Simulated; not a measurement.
# Preparing AlClO (Pmmn) as a host crystal, part 2 of 3

Aim: the runs on the perfect crystal AlClO (Pmmn) that a defect calculation needs first.

Plane-wave PAW DFT, PBEsol; single point of the host's primitive cell on a dense mesh (the session's first sound run).

So far: Set-up; Primitive cell on a dense mesh; Self-consistent run.

### 4. Defect free supercell relaxed from its symmetric sites

This cell, the one that will hold the defects, is built from the relaxed host. Its coarser k-points can move the atoms a little, so it is relaxed from the symmetric sites, as the reference for the test of stability.

This step: plane-wave PAW DFT, PBEsol; relaxation of the defect-free supercell from its symmetric sites.

File pristine.symmetric/input.yaml:

```yaml
crystal:
  lattice:
    - [12.5554048925, 0.0, 0.0]
    - [0.0, 10.9136011772, 0.0]
    - [0.0, 0.0, 16.574953989]
  atoms:
    - { symbol: Al, position: [0.125, 0.0, 0.4503539828] }
    - { symbol: Al, position: [0.0, 0.1666666667, 0.0496460172] }
    - { symbol: Cl, position: [0.0, 0.0, 0.3491807591] }
    - { symbol: Cl, position: [0.125, 0.1666666667, 0.1508192409] }
    - { symbol: O, position: [0.125, 0.1666666667, 0.4766156332] }
    - { symbol: O, position: [0.0, 0.0, 0.0233843668] }
    - { symbol: Al, position: [0.125, 0.0, 0.9503539828] }
    - { symbol: Al, position: [0.0, 0.1666666667, 0.5496460172] }
    - { symbol: Cl, position: [0.0, 0.0, 0.8491807591] }
    - { symbol: Cl, position: [0.125, 0.1666666667, 0.6508192409] }
    - { symbol: O, position: [0.125, 0.1666666667, 0.9766156332] }
    - { symbol: O, position: [0.0, 0.0, 0.5233843668] }
    - { symbol: Al, position: [0.125, 0.3333333333, 0.4503539828] }
    - { symbol: Al, position: [0.0, 0.5, 0.0496460172] }
    - { symbol: Cl, position: [0.0, 0.3333333333, 0.3491807591] }
    - { symbol: Cl, position: [0.125, 0.5, 0.1508192409] }
    - { symbol: O, position: [0.125, 0.5, 0.4766156332] }
    - { symbol: O, position: [0.0, 0.3333333333, 0.0233843668] }
    - { symbol: Al, position: [0.125, 0.3333333333, 0.9503539828] }
    - { symbol: Al, position: [0.0, 0.5, 0.5496460172] }
    - { symbol: Cl, position: [0.0, 0.3333333333, 0.8491807591] }
    - { symbol: Cl, position: [0.125, 0.5, 0.6508192409] }
    - { symbol: O, position: [0.125, 0.5, 0.9766156332] }
    - { symbol: O, position: [0.0, 0.3333333333, 0.5233843668] }
    - { symbol: Al, position: [0.125, 0.6666666667, 0.4503539828] }
    - { symbol: Al, position: [0.0, 0.8333333333, 0.0496460172] }
    - { symbol: Cl, position: [0.0, 0.6666666667, 0.3491807591] }
    - { symbol: Cl, position: [0.125, 0.8333333333, 0.1508192409] }
    - { symbol: O, position: [0.125, 0.8333333333, 0.4766156332] }
    - { symbol: O, position: [0.0, 0.6666666667, 0.0233843668] }
[... 108 atom lines left out ...]
    - { symbol: Al, position: [0.875, 0.6666666667, 0.9503539828] }
    - { symbol: Al, position: [0.75, 0.8333333333, 0.5496460172] }
    - { symbol: Cl, position: [0.75, 0.6666666667, 0.8491807591] }
    - { symbol: Cl, position: [0.875, 0.8333333333, 0.6508192409] }
    - { symbol: O, position: [0.875, 0.8333333333, 0.9766156332] }
    - { symbol: O, position: [0.75, 0.6666666667, 0.5233843668] }
basis:
  ecutwfc: 420
  xc_grid: 2
hamiltonian:
  xc: pbesol
kpoints:
  mp_grid: { grid: [1, 1, 1] }
scf:
  occupations: { method: fermi_dirac, width: 0.01 }
  max_iter: 80
output:
  forces: true
relax:
  f_tol: 0.01
  max_steps: 60
  escape_saddle: false
checkpoint:
  write: "../pristine.symmetric.run"
  compress: false
  write_wavefunctions: false
  write_every: 100000
```

Command:

```bash
$ dft run input.yaml --threads 4 --pin off --max-ram 7536MiB --backend cpu --events-out ev --progress --plain --runs-dir out
```

Numbers of over 12 decimals in the logs are rounded to 6 here.

Log:

```text
[... repeated set-up lines and file paths are left out, and long positions are rounded to six places ...]
[...]
Crystal: 144 atoms, lattice volume = 2271.178 Å³
Basis set: ecut = 420 eV, 44383 PW (Γ), exchange–correlation on 180×150×240 points (8 copies of the dense FFT grid, shifted against one another)
Bands: 528, of which v1, the nominal top of the filled ones, is band 384 counted from 1 (383 counted from 0)
Symmetry: 192 space group operations
[...]
k-points: 1
[...]
SCF iter   1: F=—  HF=-103240.549569 eV  |F-HF|=—  |Δ(HF+E_count)|=         —  Δρ=9.18e-3  dr2=1.63e0  ethr=1.77e-3  ⟨swp⟩=9.0  Hψ=2946  notcnv=0  defer=7
[...]
SCF iter   6: F=-103240.071403 eV  HF=-103240.071400 eV  |F-HF|=2.78e-6  |Δ(HF+E_count)|=   4.24e-5  Δρ=8.35e-6  dr2=1.70e-6  ethr=3.26e-10  ⟨swp⟩=5.0  Hψ=1640  notcnv=0
SCF 1 converged in 6 iterations: F = -103240.071403 eV  dr2 = 1.70e-6
[...]
relax step   1: F+E_penalty+E_count = -103240.07140257 eV  Δ(F+E_penalty+E_count) = +0.000e0 eV  max|allowed force component| = 1.026e-2 eV/Å  Δτ_max = 0.0000 Å  (6 SCF iters, dr2 threshold 2.50e-6 eV, accepted)
[...]
iter 1 solved again at ethr=8.15e-9 eV; its pass at ethr=3.10e-3 eV (dr2=6.26e-5 eV) is discarded
[...]
SCF iter   5: F=-103240.071721 eV  HF=-103240.071721 eV  |F-HF|=1.39e-8  |Δ(HF+E_count)|=   3.82e-8  Δρ=7.04e-7  dr2=9.79e-9  ethr=1.30e-11  ⟨swp⟩=4.0  Hψ=1537  notcnv=0
SCF 2 converged in 5 iterations: F = -103240.071721 eV  dr2 = 9.79e-9
relax step   2: F+E_penalty+E_count = -103240.07172093 eV  Δ(F+E_penalty+E_count) = -3.184e-4 eV  max|allowed force component| = 6.546e-3 eV/Å  Δτ_max = 0.0008 Å  (5 SCF iters, accepted)
SCF converged after 5 iterations
Free energy (F): -103240.071721 eV
[...]
Internal energy: -103240.071721 eV  (E = F + TS)
E sigma→0 (E₀):  -103240.071721 eV
Fermi energy:    5.912529 eV
[...]
--- Forces (eV/Å), atoms counted from 1 ---
  atom   1  Al     0.00000000     0.00000000    -0.00475070
  atom   2  Al    -0.00000000    -0.00000000     0.00475070
  atom   3  Cl    -0.00000000     0.00000000     0.00323768
  atom   4  Cl     0.00000000    -0.00000000    -0.00323768
  atom   5  O      0.00000000     0.00000000    -0.00654633
  atom   6  O     -0.00000000    -0.00000000     0.00654633
  atom   7  Al     0.00000000     0.00000000    -0.00475070
  atom   8  Al    -0.00000000    -0.00000000     0.00475070
  atom   9  Cl    -0.00000000     0.00000000     0.00323768
  atom  10  Cl     0.00000000    -0.00000000    -0.00323768
  atom  11  O      0.00000000     0.00000000    -0.00654633
  atom  12  O     -0.00000000    -0.00000000     0.00654633
  atom  13  Al     0.00000000     0.00000000    -0.00475070
  atom  14  Al    -0.00000000    -0.00000000     0.00475070
  atom  15  Cl    -0.00000000     0.00000000     0.00323768
  atom  16  Cl     0.00000000    -0.00000000    -0.00323768
  atom  17  O      0.00000000    -0.00000000    -0.00654633
  atom  18  O     -0.00000000    -0.00000000     0.00654633
  atom  19  Al     0.00000000     0.00000000    -0.00475070
  atom  20  Al    -0.00000000    -0.00000000     0.00475070
  atom  21  Cl    -0.00000000    -0.00000000     0.00323768
  atom  22  Cl     0.00000000     0.00000000    -0.00323768
  atom  23  O      0.00000000     0.00000000    -0.00654633
  atom  24  O     -0.00000000    -0.00000000     0.00654633
  atom  25  Al     0.00000000    -0.00000000    -0.00475070
  atom  26  Al    -0.00000000     0.00000000     0.00475070
  atom  27  Cl    -0.00000000     0.00000000     0.00323768
  atom  28  Cl     0.00000000    -0.00000000    -0.00323768
  atom  29  O      0.00000000     0.00000000    -0.00654633
  atom  30  O     -0.00000000     0.00000000     0.00654633
  atom  31  Al     0.00000000    -0.00000000    -0.00475070
  atom  32  Al    -0.00000000    -0.00000000     0.00475070
  atom  33  Cl    -0.00000000     0.00000000     0.00323768
  atom  34  Cl     0.00000000    -0.00000000    -0.00323768
  atom  35  O      0.00000000     0.00000000    -0.00654633
  atom  36  O     -0.00000000     0.00000000     0.00654633
  atom  37  Al     0.00000000     0.00000000    -0.00475070
  atom  38  Al    -0.00000000    -0.00000000     0.00475070
  atom  39  Cl    -0.00000000     0.00000000     0.00323768
  atom  40  Cl     0.00000000     0.00000000    -0.00323768
[...]
atom 133  Al     0.00000000     0.00000000    -0.00475070
  atom 134  Al    -0.00000000     0.00000000     0.00475070
  atom 135  Cl    -0.00000000    -0.00000000     0.00323768
  atom 136  Cl     0.00000000    -0.00000000    -0.00323768
  atom 137  O      0.00000000     0.00000000    -0.00654633
  atom 138  O     -0.00000000    -0.00000000     0.00654633
  atom 139  Al     0.00000000     0.00000000    -0.00475070
  atom 140  Al    -0.00000000    -0.00000000     0.00475070
  atom 141  Cl    -0.00000000     0.00000000     0.00323768
  atom 142  Cl     0.00000000    -0.00000000    -0.00323768
  atom 143  O      0.00000000     0.00000000    -0.00654633
  atom 144  O     -0.00000000    -0.00000000     0.00654633
  max |Σ_I F_I| component: 4.34e-18 eV/Å
--- Relaxed structure (2 steps of the walk, 2 accepted, 0 SCFs on fresh bases) ---
  F+E_penalty+E_count = -103240.07172093 eV   max|allowed force component| = 6.546e-3 eV/Å
  atoms:
    - { symbol: Al, position: [0.125000, 0, 0.450361] }
    - { symbol: Al, position: [0, 0.166667, 0.049639] }
    - { symbol: Cl, position: [0, 0, 0.349227] }
    - { symbol: Cl, position: [0.125000, 0.166667, 0.150773] }
    - { symbol: O, position: [0.125000, 0.166667, 0.476598] }
    - { symbol: O, position: [0, 0, 0.023402] }
    - { symbol: Al, position: [0.125000, 0, 0.950361] }
    - { symbol: Al, position: [0, 0.166667, 0.549639] }
    - { symbol: Cl, position: [0, 0, 0.849227] }
    - { symbol: Cl, position: [0.125000, 0.166667, 0.650773] }
    - { symbol: O, position: [0.125000, 0.166667, 0.976598] }
    - { symbol: O, position: [0, 0, 0.523402] }
    - { symbol: Al, position: [0.125000, 0.333333, 0.450361] }
    - { symbol: Al, position: [0, 0.5, 0.049639] }
    - { symbol: Cl, position: [0, 0.333333, 0.349227] }
    - { symbol: Cl, position: [0.125000, 0.5, 0.150773] }
    - { symbol: O, position: [0.125000, 0.5, 0.476598] }
    - { symbol: O, position: [0, 0.333333, 0.023402] }
    - { symbol: Al, position: [0.125000, 0.333333, 0.950361] }
    - { symbol: Al, position: [0, 0.5, 0.549639] }
    - { symbol: Cl, position: [0, 0.333333, 0.849227] }
    - { symbol: Cl, position: [0.125000, 0.5, 0.650773] }
    - { symbol: O, position: [0.125000, 0.5, 0.976598] }
    - { symbol: O, position: [0, 0.333333, 0.523402] }
    - { symbol: Al, position: [0.125000, 0.666667, 0.450361] }
    - { symbol: Al, position: [0, 0.833333, 0.049639] }
    - { symbol: Cl, position: [0, 0.666667, 0.349227] }
    - { symbol: Cl, position: [0.125000, 0.833333, 0.150773] }
    - { symbol: O, position: [0.125000, 0.833333, 0.476598] }
    - { symbol: O, position: [0, 0.666667, 0.023402] }
    - { symbol: Al, position: [0.125000, 0.666667, 0.950361] }
    - { symbol: Al, position: [0, 0.833333, 0.549639] }
    - { symbol: Cl, position: [0, 0.666667, 0.849227] }
    - { symbol: Cl, position: [0.125000, 0.833333, 0.650773] }
    - { symbol: O, position: [0.125000, 0.833333, 0.976598] }
    - { symbol: O, position: [0, 0.666667, 0.523402] }
    - { symbol: Al, position: [0.375000, 0, 0.450361] }
    - { symbol: Al, position: [0.250000, 0.166667, 0.049639] }
    - { symbol: Cl, position: [0.250000, 0, 0.349227] }
    - { symbol: Cl, position: [0.375000, 0.166667, 0.150773] }
    - { symbol: O, position: [0.375000, 0.166667, 0.476598] }
    - { symbol: O, position: [0.250000, 0, 0.023402] }
    - { symbol: Al, position: [0.375000, 0, 0.950361] }
    - { symbol: Al, position: [0.250000, 0.166667, 0.549639] }
    - { symbol: Cl, position: [0.250000, 0, 0.849227] }
    - { symbol: Cl, position: [0.375000, 0.166667, 0.650773] }
    - { symbol: O, position: [0.375000, 0.166667, 0.976598] }
    - { symbol: O, position: [0.250000, 0, 0.523402] }
    - { symbol: Al, position: [0.375000, 0.333333, 0.450361] }
    - { symbol: Al, position: [0.250000, 0.5, 0.049639] }
    - { symbol: Cl, position: [0.250000, 0.333333, 0.349227] }
    - { symbol: Cl, position: [0.375000, 0.5, 0.150773] }
    - { symbol: O, position: [0.375000, 0.5, 0.476598] }
    - { symbol: O, position: [0.250000, 0.333333, 0.023402] }
    - { symbol: Al, position: [0.375000, 0.333333, 0.950361] }
    - { symbol: Al, position: [0.250000, 0.5, 0.549639] }
    - { symbol: Cl, position: [0.250000, 0.333333, 0.849227] }
    - { symbol: Cl, position: [0.375000, 0.5, 0.650773] }
    - { symbol: O, position: [0.375000, 0.5, 0.976598] }
    - { symbol: O, position: [0.250000, 0.333333, 0.523402] }
    - { symbol: Al, position: [0.375000, 0.666667, 0.450361] }
    - { symbol: Al, position: [0.250000, 0.833333, 0.049639] }
    - { symbol: Cl, position: [0.250000, 0.666667, 0.349227] }
    - { symbol: Cl, position: [0.375000, 0.833333, 0.150773] }
    - { symbol: O, position: [0.375000, 0.833333, 0.476598] }
    - { symbol: O, position: [0.250000, 0.666667, 0.023402] }
    - { symbol: Al, position: [0.375000, 0.666667, 0.950361] }
    - { symbol: Al, position: [0.250000, 0.833333, 0.549639] }
    - { symbol: Cl, position: [0.250000, 0.666667, 0.849227] }
    - { symbol: Cl, position: [0.375000, 0.833333, 0.650773] }
    - { symbol: O, position: [0.375000, 0.833333, 0.976598] }
    - { symbol: O, position: [0.250000, 0.666667, 0.523402] }
    - { symbol: Al, position: [0.625000, 0, 0.450361] }
    - { symbol: Al, position: [0.500000, 0.166667, 0.049639] }
    - { symbol: Cl, position: [0.500000, 0, 0.349227] }
    - { symbol: Cl, position: [0.625000, 0.166667, 0.150773] }
    - { symbol: O, position: [0.625000, 0.166667, 0.476598] }
    - { symbol: O, position: [0.500000, 0, 0.023402] }
    - { symbol: Al, position: [0.625000, 0, 0.950361] }
    - { symbol: Al, position: [0.500000, 0.166667, 0.549639] }
    - { symbol: Cl, position: [0.500000, 0, 0.849227] }
    - { symbol: Cl, position: [0.625000, 0.166667, 0.650773] }
    - { symbol: O, position: [0.625000, 0.166667, 0.976598] }
    - { symbol: O, position: [0.500000, 0, 0.523402] }
    - { symbol: Al, position: [0.625000, 0.333333, 0.450361] }
    - { symbol: Al, position: [0.500000, 0.5, 0.049639] }
    - { symbol: Cl, position: [0.500000, 0.333333, 0.349227] }
    - { symbol: Cl, position: [0.625000, 0.5, 0.150773] }
    - { symbol: O, position: [0.625000, 0.5, 0.476598] }
    - { symbol: O, position: [0.500000, 0.333333, 0.023402] }
    - { symbol: Al, position: [0.625000, 0.333333, 0.950361] }
    - { symbol: Al, position: [0.500000, 0.5, 0.549639] }
    - { symbol: Cl, position: [0.500000, 0.333333, 0.849227] }
    - { symbol: Cl, position: [0.625000, 0.5, 0.650773] }
    - { symbol: O, position: [0.625000, 0.5, 0.976598] }
    - { symbol: O, position: [0.500000, 0.333333, 0.523402] }
    - { symbol: Al, position: [0.625000, 0.666667, 0.450361] }
    - { symbol: Al, position: [0.500000, 0.833333, 0.049639] }
    - { symbol: Cl, position: [0.500000, 0.666667, 0.349227] }
    - { symbol: Cl, position: [0.625000, 0.833333, 0.150773] }
    - { symbol: O, position: [0.625000, 0.833333, 0.476598] }
    - { symbol: O, position: [0.500000, 0.666667, 0.023402] }
    - { symbol: Al, position: [0.625000, 0.666667, 0.950361] }
    - { symbol: Al, position: [0.500000, 0.833333, 0.549639] }
    - { symbol: Cl, position: [0.500000, 0.666667, 0.849227] }
    - { symbol: Cl, position: [0.625000, 0.833333, 0.650773] }
    - { symbol: O, position: [0.625000, 0.833333, 0.976598] }
    - { symbol: O, position: [0.500000, 0.666667, 0.523402] }
    - { symbol: Al, position: [0.875000, 0, 0.450361] }
    - { symbol: Al, position: [0.750000, 0.166667, 0.049639] }
    - { symbol: Cl, position: [0.750000, 0, 0.349227] }
    - { symbol: Cl, position: [0.875000, 0.166667, 0.150773] }
    - { symbol: O, position: [0.875000, 0.166667, 0.476598] }
    - { symbol: O, position: [0.750000, 0, 0.023402] }
    - { symbol: Al, position: [0.875000, 0, 0.950361] }
    - { symbol: Al, position: [0.750000, 0.166667, 0.549639] }
    - { symbol: Cl, position: [0.750000, 0, 0.849227] }
    - { symbol: Cl, position: [0.875000, 0.166667, 0.650773] }
    - { symbol: O, position: [0.875000, 0.166667, 0.976598] }
    - { symbol: O, position: [0.750000, 0, 0.523402] }
    - { symbol: Al, position: [0.875000, 0.333333, 0.450361] }
    - { symbol: Al, position: [0.750000, 0.5, 0.049639] }
    - { symbol: Cl, position: [0.750000, 0.333333, 0.349227] }
    - { symbol: Cl, position: [0.875000, 0.5, 0.150773] }
    - { symbol: O, position: [0.875000, 0.5, 0.476598] }
    - { symbol: O, position: [0.750000, 0.333333, 0.023402] }
    - { symbol: Al, position: [0.875000, 0.333333, 0.950361] }
    - { symbol: Al, position: [0.750000, 0.5, 0.549639] }
    - { symbol: Cl, position: [0.750000, 0.333333, 0.849227] }
    - { symbol: Cl, position: [0.875000, 0.5, 0.650773] }
    - { symbol: O, position: [0.875000, 0.5, 0.976598] }
    - { symbol: O, position: [0.750000, 0.333333, 0.523402] }
    - { symbol: Al, position: [0.875000, 0.666667, 0.450361] }
    - { symbol: Al, position: [0.750000, 0.833333, 0.049639] }
    - { symbol: Cl, position: [0.750000, 0.666667, 0.349227] }
    - { symbol: Cl, position: [0.875000, 0.833333, 0.150773] }
    - { symbol: O, position: [0.875000, 0.833333, 0.476598] }
    - { symbol: O, position: [0.750000, 0.666667, 0.023402] }
    - { symbol: Al, position: [0.875000, 0.666667, 0.950361] }
    - { symbol: Al, position: [0.750000, 0.833333, 0.549639] }
    - { symbol: Cl, position: [0.750000, 0.666667, 0.849227] }
    - { symbol: Cl, position: [0.875000, 0.833333, 0.650773] }
    - { symbol: O, position: [0.875000, 0.833333, 0.976598] }
    - { symbol: O, position: [0.750000, 0.666667, 0.523402] }
```

Run time: 24 s. Hardware: 4 threads of AMD EPYC 9R14 (Zen 4), shared host; peak memory 3.2 GiB; 90 s of CPU time.

Hardly anything moved in the relaxation; the energy changed by under 0.2 meV an atom.

[end of part 2 of 3]

[Logs are printed without paths, hosts, clocks, repeated set-up lines and the standing remarks that a program may print on its own settings, such as how far it seeks lower states.]

[Hosts, paths, dates, database ids (printed as entryN), source tags and the programs' standing remarks are cut or masked in the printed files.]

[Runs of the host that timed out are not shown.]

[For some hosts the program warned that the k-mesh of the response run may be too coarse for force constants and the static dielectric constant; such warnings are not always shown.]
